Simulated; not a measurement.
**V_C (+2) in a 64-atom cell of SiC (F-43m)**

Wanted: the geometry of V_C at charge +2 in SiC (F-43m), and the states that it brings. We take a cell of 64 host atoms with 1 C taken out.

Program: an electronic-structure code. Level of theory: plane-wave PAW DFT, r2SCAN; relaxation and single points of a defect supercell at fixed charge in a uniform background. Results are calculated unless marked as measured.

## Step 1: The starting structure

The cell holds 63 atoms: 32 Si and 31 C. Its edges and angles: a = 8.713 Å, b = 8.713 Å, c = 8.713 Å, α = 90.0°, β = 90.0°, γ = 90.0°. It derives from SiC (space group F-43m). Nearest the centre at fractional (0.375, 0.375, 0.375): Si11 at 1.89 Å, Si18 at 1.89 Å, Si56 at 1.89 Å, Si33 at 1.89 Å, C30 at 3.08 Å, C22 at 3.08 Å, C14 at 3.08 Å, C13 at 3.08 Å. The cell carries charge +2.

The host's dielectric constants go in as inputs: 7.06 for the electrons alone, 10.43 with the ions, computed on the host (DFPT, PBEsol, on the r2SCAN cell), and a cell off the functional's own equilibrium shifts the ionic part.

The cell's shortest repeat is 8.7 Å.

## Step 2: Relaxing the atoms, r2SCAN

Random displacements of about 0.05 Å break the site symmetry at the start, so that the relaxation can reach a distorted minimum if there is one. Forces are taken at one point at (¼, ¼, ¼). The cell holds 2 electrons fewer than the neutral one, with a uniform background that keeps it neutral on the whole.

qp2.relax/input.yaml reads:

```yaml
crystal:
  lattice:
    - [8.71318497, 0.0, 0.0]
    - [0.0, 0.0, -8.71318497]
    - [0.0, 8.71318497, 0.0]
  atoms:
    - { symbol: Si, position: [0.0, 0.0, 0.0] }
    - { symbol: Si, position: [0.0, 0.25, 0.25] }
    - { symbol: Si, position: [0.25, 0.0, 0.25] }
    - { symbol: Si, position: [0.25, 0.25, 0.0] }
    - { symbol: C, position: [0.125, 0.125, 0.375] }
    - { symbol: C, position: [0.125, 0.375, 0.125] }
    - { symbol: C, position: [0.375, 0.125, 0.125] }
    - { symbol: Si, position: [0.0, 0.0, 0.5] }
    - { symbol: Si, position: [0.0, 0.25, 0.75] }
    - { symbol: Si, position: [0.25, 0.0, 0.75] }
    - { symbol: Si, position: [0.25, 0.25, 0.5] }
    - { symbol: C, position: [0.125, 0.125, 0.875] }
    - { symbol: C, position: [0.125, 0.375, 0.625] }
    - { symbol: C, position: [0.375, 0.125, 0.625] }
    - { symbol: C, position: [0.375, 0.375, 0.875] }
    - { symbol: Si, position: [0.0, 0.5, 0.0] }
    - { symbol: Si, position: [0.0, 0.75, 0.25] }
    - { symbol: Si, position: [0.25, 0.5, 0.25] }
    - { symbol: Si, position: [0.25, 0.75, 0.0] }
    - { symbol: C, position: [0.125, 0.625, 0.375] }
    - { symbol: C, position: [0.125, 0.875, 0.125] }
    - { symbol: C, position: [0.375, 0.625, 0.125] }
    - { symbol: C, position: [0.375, 0.875, 0.375] }
    - { symbol: Si, position: [0.0, 0.5, 0.5] }
    - { symbol: Si, position: [0.0, 0.75, 0.75] }
    - { symbol: Si, position: [0.25, 0.5, 0.75] }
    - { symbol: Si, position: [0.25, 0.75, 0.5] }
    - { symbol: C, position: [0.125, 0.625, 0.875] }
    - { symbol: C, position: [0.125, 0.875, 0.625] }
    - { symbol: C, position: [0.375, 0.625, 0.625] }
    - { symbol: C, position: [0.375, 0.875, 0.875] }
    - { symbol: Si, position: [0.5, 0.0, 0.0] }
    - { symbol: Si, position: [0.5, 0.25, 0.25] }
    - { symbol: Si, position: [0.75, 0.0, 0.25] }
    - { symbol: Si, position: [0.75, 0.25, 0.0] }
    - { symbol: C, position: [0.625, 0.125, 0.375] }
    - { symbol: C, position: [0.625, 0.375, 0.125] }
    - { symbol: C, position: [0.875, 0.125, 0.125] }
    - { symbol: C, position: [0.875, 0.375, 0.375] }
    - { symbol: Si, position: [0.5, 0.0, 0.5] }
    - { symbol: Si, position: [0.5, 0.25, 0.75] }
    - { symbol: Si, position: [0.75, 0.0, 0.75] }
    - { symbol: Si, position: [0.75, 0.25, 0.5] }
    - { symbol: C, position: [0.625, 0.125, 0.875] }
    - { symbol: C, position: [0.625, 0.375, 0.625] }
    - { symbol: C, position: [0.875, 0.125, 0.625] }
    - { symbol: C, position: [0.875, 0.375, 0.875] }
    - { symbol: Si, position: [0.5, 0.5, 0.0] }
    - { symbol: Si, position: [0.5, 0.75, 0.25] }
    - { symbol: Si, position: [0.75, 0.5, 0.25] }
    - { symbol: Si, position: [0.75, 0.75, 0.0] }
    - { symbol: C, position: [0.625, 0.625, 0.375] }
    - { symbol: C, position: [0.625, 0.875, 0.125] }
    - { symbol: C, position: [0.875, 0.625, 0.125] }
    - { symbol: C, position: [0.875, 0.875, 0.375] }
    - { symbol: Si, position: [0.5, 0.5, 0.5] }
    - { symbol: Si, position: [0.5, 0.75, 0.75] }
    - { symbol: Si, position: [0.75, 0.5, 0.75] }
    - { symbol: Si, position: [0.75, 0.75, 0.5] }
    - { symbol: C, position: [0.625, 0.625, 0.875] }
    - { symbol: C, position: [0.625, 0.875, 0.625] }
    - { symbol: C, position: [0.875, 0.625, 0.625] }
    - { symbol: C, position: [0.875, 0.875, 0.875] }
  host:
    repeats: [2, 2, 2]
    atoms:
      - { symbol: Si, position: [0.0, 0.0, 0.0] }
      - { symbol: Si, position: [0.0, 0.5, 0.5] }
      # ... 6 more atoms of the perfect host
total_charge: 2
basis:
  ecutwfc: 500
  xc_grid: 2
hamiltonian:
  xc: r2scan
  pseudopotentials: { kind: paw, paw: { folder: soft_1 } }
kpoints:
  mp_grid: { grid: [1, 1, 1], shift: [0.25, 0.25, 0.25] }
scf:
  occupations: { method: fixed }
  max_iter: 80
output:
  forces: true
  charged_corrections:
    epsilon: 7.06
    static_epsilon: 10.43
    defect_position: [0.375, 0.375, 0.375]
relax:
  f_tol: 0.02
  max_steps: 80
  random_displacement: { amplitude: 0.05, seed: 3982 }
checkpoint:
  write: "../qp2.relax.run"
  compress: false
  write_wavefunctions: true
  write_every: 100000
```

Command:

```
> dft run input.yaml --threads 8 --pin off --max-ram 15073MiB --backend cpu --events-out ev --progress --plain --runs-dir out
```

Numbers of over 12 decimals in the logs are rounded to 6 here.

Output:

```text
[... repeated set-up lines and file paths are left out, and long positions are rounded to six places ...]
Engine: dft, aarch64-unknown-linux-gnu
Pseudopotentials: kind: paw
Pseudopotential: Si, paw, valence charge 4, recommended cutoff 500 eV (meta_gga), soft_1/Si.paw
Pseudopotential: C, paw, valence charge 4, recommended cutoff 500 eV (meta_gga), soft_1/C.paw
Functional definition: r2SCAN
  parameter k0 = 0.174
  parameter k1 = 0.065
  parameter a1 = 4.9479
  exchange = r2scan_x(k0 = k0, k1 = k1, a1 = a1)
  correlation = r2scan_c
Crystal: 63 atoms, lattice volume = 661.501 Å³
Basis set: ecut = 500 eV, 16831 PW (Γ), exchange–correlation on 128×128×128 points (8 copies of the dense FFT grid, shifted against one another)
Bands: 188, of which v1, the nominal top of the filled ones, is band 125 counted from 1 (124 counted from 0)
Symmetry: 1 space group operations
k-points: 1
Non-local potential: Si, projectors of the file, l = 0: 2, l = 1: 2, l = 2: 1
Non-local potential: C, projectors of the file, l = 0: 2, l = 1: 2, l = 2: 1
PAW form: soft (Blöchl's): semilocal exchange-correlation on the pseudo side does not see the compensation charge
PAW frozen core: Si, regenerated for the run's functional (the file was generated under x = pbe(κ = 0.804, μ = 0.219515), c = pbe(β = 0.066725))
PAW frozen core: C, regenerated for the run's functional (the file was generated under x = pbe(κ = 0.804, μ = 0.219515), c = pbe(β = 0.066725))
PAW one-centre angular grid: Si, 302 points (default); XC on 160 Gauss nodes
PAW one-centre angular grid: C, 302 points (default); XC on 219 of its mesh's 2255 points in the sphere
Initial density: superposition of atomic densities (chi_scale 0.1, normalization cell, long waves kept (reshape's long-wave potential 0.09 eV rms))
Initial wavefunctions: pseudopotential atomic-orbital guess
Functional: x = r2scan, c = r2scan; τ floored in thin density (d = 2e-4 eV/Å³)
SCF iter   1: F=—  HF=-28324.518328 eV  |F-HF|=—  |Δ(HF+E_count)|=         —  Δρ=1.36e-1  dr2=1.59e2  dr2_τ=1.65e1  ethr=3.10e-3  ⟨swp⟩=5.0  Hψ=654  notcnv=0  defer=61
preconditioner: auto → Resta (q_TF=auto, 2.320 Å⁻¹)  ε∞=3.9  [insulator: Δε(μ)=3.267 eV  Ē_g=13.460 eV  n_scr=146 (ndim 8)  ℏωp=22.8 eV  f_vac=0.000  ε∞_Penn≈3.9]
SCF iter   2: F=—  HF=-28284.373537 eV  |F-HF|=—  |Δ(HF+E_count)|=    4.01e1  Δρ=4.90e-2  dr2=1.51e1  dr2_τ=1.85e0  ethr=3.10e-3  ⟨swp⟩=5.0  Hψ=429  notcnv=0  defer=59
SCF iter   3: F=—  HF=-28285.194534 eV  |F-HF|=—  |Δ(HF+E_count)|=   8.21e-1  Δρ=1.90e-2  dr2=1.59e0  dr2_τ=5.25e-2  ethr=3.10e-3  ⟨swp⟩=3.0  Hψ=301  notcnv=0  defer=61
SCF iter   4: F=—  HF=-28285.522897 eV  |F-HF|=—  |Δ(HF+E_count)|=   3.28e-1  Δρ=1.86e-3  dr2=2.74e-2  dr2_τ=2.11e-3  ethr=6.35e-4  ⟨swp⟩=3.0  Hψ=258  notcnv=0  defer=61
SCF iter   5: F=—  HF=-28285.522921 eV  |F-HF|=—  |Δ(HF+E_count)|=   2.39e-5  Δρ=5.02e-4  dr2=2.32e-3  dr2_τ=1.20e-4  ethr=1.10e-5  ⟨swp⟩=3.0  Hψ=229  notcnv=0  defer=61
SCF iter   6: F=—  HF=-28285.523600 eV  |F-HF|=—  |Δ(HF+E_count)|=   6.79e-4  Δρ=1.36e-4  dr2=1.02e-4  dr2_τ=8.96e-6  ethr=9.27e-7  ⟨swp⟩=3.0  Hψ=315  notcnv=0  defer=61
SCF iter   7: F=—  HF=-28285.523636 eV  |F-HF|=—  |Δ(HF+E_count)|=   3.61e-5  Δρ=4.10e-5  dr2=1.44e-5  dr2_τ=1.41e-6  ethr=4.09e-8  ⟨swp⟩=2.0  Hψ=245  notcnv=0  defer=61
SCF iter   8: F=-28285.523635 eV  HF=-28285.523635 eV  |F-HF|=2.72e-7  |Δ(HF+E_count)|=   7.35e-7  Δρ=9.65e-6  dr2=8.00e-7  dr2_τ=7.04e-8  ethr=4.00e-9  ⟨swp⟩=4.0  Hψ=559  notcnv=0
SCF 1 converged in 8 iterations: F = -28285.523635 eV  dr2 = 8.00e-7
  greatest PAW one-centre occupation: 0.665 electrons in one spin orbital (limit 2), on the C atom at site 12 (counted from 0), in its partial waves of l = 0
relax step   1: F+E_penalty+E_count = -28285.52363503 eV  Δ(F+E_penalty+E_count) = +0.000e0 eV  max|allowed force component| = 2.211e0 eV/Å  Δτ_max = 0.0000 Å  (8 SCF iters, dr2 threshold 1.00e-5 eV, accepted)
[... the SCF cycles and remarks between the steps are left out from here to the last step ...]
relax step   2: F+E_penalty+E_count = -28287.45908656 eV  Δ(F+E_penalty+E_count) = -1.935e0 eV  max|allowed force component| = 1.242e0 eV/Å  Δτ_max = 0.1749 Å  (6 SCF iters, dr2 threshold 1.00e-4 eV, accepted)
relax step   3: F+E_penalty+E_count = -28288.00650575 eV  Δ(F+E_penalty+E_count) = -5.474e-1 eV  max|allowed force component| = 1.333e-1 eV/Å  Δτ_max = 0.0630 Å  (5 SCF iters, dr2 threshold 9.64e-5 eV, accepted)
relax step   4: F+E_penalty+E_count = -28288.01221855 eV  Δ(F+E_penalty+E_count) = -5.713e-3 eV  max|allowed force component| = 6.169e-2 eV/Å  Δτ_max = 0.0251 Å  (5 SCF iters, dr2 threshold 1.11e-6 eV, accepted)
relax step   5: F+E_penalty+E_count = -28288.01326357 eV  Δ(F+E_penalty+E_count) = -1.045e-3 eV  max|allowed force component| = 5.403e-2 eV/Å  Δτ_max = 0.0074 Å  (5 SCF iters, accepted)
relax step   6: F+E_penalty+E_count = -28288.01431347 eV  Δ(F+E_penalty+E_count) = -1.050e-3 eV  max|allowed force component| = 7.196e-3 eV/Å  Δτ_max = 0.0044 Å  (4 SCF iters, dr2 threshold 6.25e-7 eV, accepted)
iter 1 solved again at ethr=7.42e-11 eV; its pass at ethr=3.10e-3 eV (dr2=1.86e-7 eV) is discarded
SCF iter   1: F=—  HF=-28288.014313 eV  |F-HF|=—  |Δ(HF+E_count)|=         —  Δρ=5.98e-6  dr2=1.85e-7  dr2_τ=1.43e-8  ethr=7.42e-11  ⟨swp⟩=1.0  Hψ=438  notcnv=0  defer=58
SCF iter   2: F=-28288.014313 eV  HF=-28288.014313 eV  |F-HF|=3.45e-8  |Δ(HF+E_count)|=   5.02e-8  Δρ=3.57e-6  dr2=6.25e-8  dr2_τ=1.31e-9  ethr=4.00e-11  ⟨swp⟩=2.0  Hψ=555  notcnv=0
SCF 7 converged in 2 iterations: F = -28288.014313 eV  dr2 = 6.25e-8
relax step   7: F+E_penalty+E_count = -28288.01431350 eV  Δ(F+E_penalty+E_count) = -2.799e-8 eV  max|allowed force component| = 7.206e-3 eV/Å  Δτ_max = 0.0000 Å  (2 SCF iters, accepted)
NSCF: frozen V_eff on 1 k-points
the band table was solved once a step of the walk had ended and its energy, with any forces and stress, was formed, with the checks that follow a solve (1081 applications of the Hamiltonian). They found nothing against the state; [...]
iter 1 solved again at ethr=2.51e-11 eV; its pass at ethr=3.10e-3 eV (dr2=6.27e-8 eV) is discarded
SCF iter   1: F=—  HF=-28288.014313 eV  |F-HF|=—  |Δ(HF+E_count)|=         —  Δρ=3.58e-6  dr2=6.25e-8  dr2_τ=1.31e-9  ethr=2.51e-11  ⟨swp⟩=1.0  Hψ=525  notcnv=0
SCF iter   2: F=-28288.014314 eV  HF=-28288.014313 eV  |F-HF|=1.50e-8  |Δ(HF+E_count)|=   2.51e-8  Δρ=2.25e-6  dr2=2.51e-8  dr2_τ=3.69e-10  ethr=2.50e-11  ⟨swp⟩=3.0  Hψ=411  notcnv=0
SCF 8 converged in 2 iterations: F = -28288.014314 eV  dr2 = 2.51e-8
NSCF: frozen V_eff on 1 k-points
the band table was solved once a step of the walk had ended and its energy, with any forces and stress, was formed, with the checks that follow a solve (669 applications of the Hamiltonian). They found nothing against the state; [...]
SCF converged after 2 iterations
Free energy (F): -28288.014314 eV
Harris-Foulkes:  -28288.014313 eV  (|F-HF|=1.50e-8)
Internal energy: -28288.014314 eV  (E = F + TS)
E sigma→0 (E₀):  -28288.014314 eV
Fermi energy:    8.892701 eV
--- Per-component energies (eV) ---
  E_band       = 762.352092
  E_kinetic    = 4149.068292
  E_local      = -3161.594059  (includes V_loc(G=0)·N_el)
  E_nonlocal   = 1378.576401
  E_hartree    = 1092.851524
  E_xc         = -3173.493603
  E_vxc        = -3669.544875  (∫ρ·V_xc dr)
  E_paw        = -19733.706809  (= ΣΔE_a)
  E_vpaw       = -290.137990  (= ΣTr[D̂ρ^β])
  E_aug_tail   = 0.000467  (compensation charges beyond the density's cutoff)
  E_vtau       = 170.280372  (kinetic-family band-sum trace: ∫τ·v_τ [+ j·A + Jᵃ·Aᵃ] dr)
  E_ewald      = -8836.502675
  E_core_change = -3.213850  (= ΣΔE_core)
  E_smearing   = -0.000000  (= −TS)
  E_closure    = -0.000000  (closes the sum)
  E_deformation_potential = 35.786614  (in the stress; not in F)
  Σ components = -28288.014314   (vs F -28288.014314, Δ=0.00e0)
--- Forces (eV/Å), atoms counted from 1 ---
  atom   1  Si    -0.00086990     0.00089532    -0.00003491
  atom   2  Si     0.00011519     0.00378552    -0.00341670
  [... 2 atoms left out ...]
  atom   5  C     -0.00210673     0.00092460     0.00269425
  atom   6  C     -0.00078193    -0.00282752     0.00048678
  [... 4 atoms left out ...]
  atom  11  Si     0.00083240    -0.00532991    -0.00075448
  [... 1 atom left out ...]
  atom  13  C     -0.00213402     0.00305040    -0.00005177
  atom  14  C     -0.00081906     0.00279243     0.00152976
  [... 3 atoms left out ...]
  atom  18  Si     0.00107736     0.00206459     0.00202328
  [... 3 atoms left out ...]
  atom  22  C     -0.00067449    -0.00028679    -0.00083683
  [... 7 atoms left out ...]
  atom  30  C      0.00048151    -0.00163331     0.00208220
  [... 2 atoms left out ...]
  atom  33  Si    -0.00521979     0.00446635    -0.00227868
  [... 22 atoms left out ...]
  atom  56  Si     0.00467599     0.00620612    -0.00717247
  [... 7 atoms left out ...]
  max |Σ_I F_I| component: 7.30e-3 eV/Å
--- Charged-cell corrections in eV (Makov–Payne, q = +2.000 e, ε = 10.430) ---
  F (periodic)     = -28288.014314  (uncorrected; the corrections below are reported, never added to it)
  E_corr1          = +0.899136  (monopole, q²α_M/2εL)
  F Makov-Payne    = -28287.115177  (F + E_corr1; no measured alignment; for a localised charge, not one spread in a band: unchecked)
  no potential alignment in this run, which stands beside a crystal: run the host's input off dft write-host-input, and read the two finished runs by dft place-levels (neither reads a slab, a wire or a sheet, whose cell leaves a vacuum)
--- Band table (eV) ---
  k-point 0: bands = ["-6.5734", "-5.7991", "-5.7991", "-5.6740", [... 180 left out ...] "17.8606", "17.9083", "17.9246", "17.9247"]
--- Relaxed structure (7 steps of the walk, 7 accepted, 0 SCFs on fresh bases) ---
  F+E_penalty+E_count = -28288.01431350 eV   max|allowed force component| = 7.206e-3 eV/Å
  atoms:
    - { symbol: Si, position: [-0.000867, -2.3172425188286514e-6, -0.000803] }
    - { symbol: Si, position: [-0.001571, 0.250338, 0.249539] }
    [... 2 atoms left out ...]
    - { symbol: C, position: [0.124875, 0.125735, 0.373173] }
    - { symbol: C, position: [0.124867, 0.373970, 0.124932] }
    [... 4 atoms left out ...]
    - { symbol: Si, position: [0.241511, 0.242380, 0.507378] }
    [... 1 atom left out ...]
    - { symbol: C, position: [0.125091, 0.376672, 0.623727] }
    - { symbol: C, position: [0.375815, 0.125956, 0.623721] }
    [... 3 atoms left out ...]
    - { symbol: Si, position: [0.241517, 0.508158, 0.241575] }
    [... 3 atoms left out ...]
    - { symbol: C, position: [0.375811, 0.624529, 0.125145] }
    [... 7 atoms left out ...]
    - { symbol: C, position: [0.373243, 0.624100, 0.623303] }
    [... 2 atoms left out ...]
    - { symbol: Si, position: [0.507331, 0.242344, 0.241534] }
    [... 22 atoms left out ...]
    - { symbol: Si, position: [0.508798, 0.509643, 0.508846] }
    [... 7 atoms left out ...]
```

Run time: 57 s. Hardware: 8 threads of Arm Neoverse N1, shared host; peak memory 1.3 GiB; 6.9 min of CPU time.

Relaxation path:

| step | energy less that of the first step (eV) | largest force component (eV/Å) |
| --- | --- | --- |
| 1 | 0.0000 | 2.2108 |
| 2 | -1.9355 | 1.2418 |
| 3 | -2.4829 | 0.1333 |
| 4 | -2.4886 | 0.0617 |
| 5 | -2.4896 | 0.0540 |
| 6 | -2.4907 | 0.0072 |
| 7 | -2.4907 | 0.0072 |

The atoms that moved most (Å, from the sites as typed, ahead of the random displacement, the mean shift of all atoms taken out):

| atom | dx | dy | dz | length |
| --- | --- | --- | --- | --- |
| Si56 | 0.082 | 0.082 | -0.082 | 0.142 |
| Si33 | 0.069 | -0.069 | 0.069 | 0.119 |
| Si11 | -0.068 | 0.069 | 0.068 | 0.119 |
| Si18 | -0.068 | -0.068 | -0.069 | 0.119 |
| C45 | -0.010 | -0.010 | 0.010 | 0.017 |
| C30 | -0.010 | -0.010 | 0.010 | 0.017 |
| Si9 | -0.006 | 0.007 | 0.014 | 0.017 |
| C52 | -0.010 | -0.010 | 0.010 | 0.017 |

The largest force component ends at 0.0072 eV/Å, within the tolerance of 0.02 eV/Å. The energy fell by 2.49 eV, counted from the randomly displaced start.

Neighbours of the ideal centre at the end:

| atom | distance (Å) |
| --- | --- |
| Si33 | 2.004 |
| Si11 | 2.005 |
| Si18 | 2.013 |
| Si56 | 2.024 |
| C45 | 3.059 |
| C52 | 3.064 |
| C30 | 3.065 |
| C36 | 3.066 |
| C14 | 3.067 |
| C37 | 3.071 |
| C13 | 3.072 |
| C7 | 3.076 |
| C22 | 3.077 |
| C5 | 3.077 |
| C20 | 3.077 |
| C6 | 3.082 |

(Continued in part 2 of 2.)

[Logs are printed without paths, hosts, clocks, repeated set-up lines and the standing remarks that a program may print on its own settings, such as how far it seeks lower states.]

[Hosts, paths, dates, database ids (printed as entryN), source tags and the programs' standing remarks are cut or masked in the printed files.]

[A defect's name tells the site on which it was built; relaxed atoms can leave that site.]

[For some hosts the program warned that the k-mesh of the response run may be too coarse for force constants and the static dielectric constant; such warnings are not shown here.]
